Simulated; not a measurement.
Computed results, one entry a study.

```
! title: CeAg (Pm-3m): phonons and vibrational spectra
! method: DFT PBEsol, scalar-relativistic, plane waves, PAW
! program: unnamed code
! settings of one run: cutoff 420 eV, 12×12×12 k-mesh, 4×4×4 q-mesh, Gaussian occupations, smearing width 0.15 eV, collinear spin, starting moments 0.93 0 μB
! cost: 2 runs, 9.6 min in all on 8 threads of Arm Neoverse V2, shared host (the runs of this entry)
! notes: In doubt: a part-filled 4f shell, where there is one, can sit in one of many states, so energies may not be the lowest and differences between runs may mislead; derivatives with an open 4f shell can jump between states, which bears on forces and vibrations. The run is spin-polarised, with a total moment of 1.01 μB a cell (absolute 1.02). The program’s warnings: given moment on shells and vibrations at or below zero. The ferromagnetic order comes from parallel starting moments and need not be the ground state. With no gap, or one that is small against the smearing, the frequencies hang on the k mesh and the smearing, most of all near Kohn anomalies. [rest of the remark cut]
! space group (within 0.01 Å): Pm-3m
! volume per atom: 24.4 Å³
! electronic character: no gap on this mesh
! imaginary modes on the 4×4×4 q mesh: yes
! net magnetic moment of the cell as run: 1.01 μB
CELL_PARAMETERS angstrom
3.65338 0.00000 0.00000
0.00000 3.65338 0.00000
0.00000 0.00000 3.65338
ATOMIC_POSITIONS crystal
Ce 0.50000 0.50000 0.50000
Ag 0.00000 0.00000 0.00000
```

[Logs are printed without paths, hosts, clocks, repeated set-up lines and the standing remarks that a program may print on its own settings, such as how far it seeks lower states.]

[Hosts, paths, dates, database ids (printed as entryN), source tags and the programs' standing remarks are cut or masked in the printed files.]
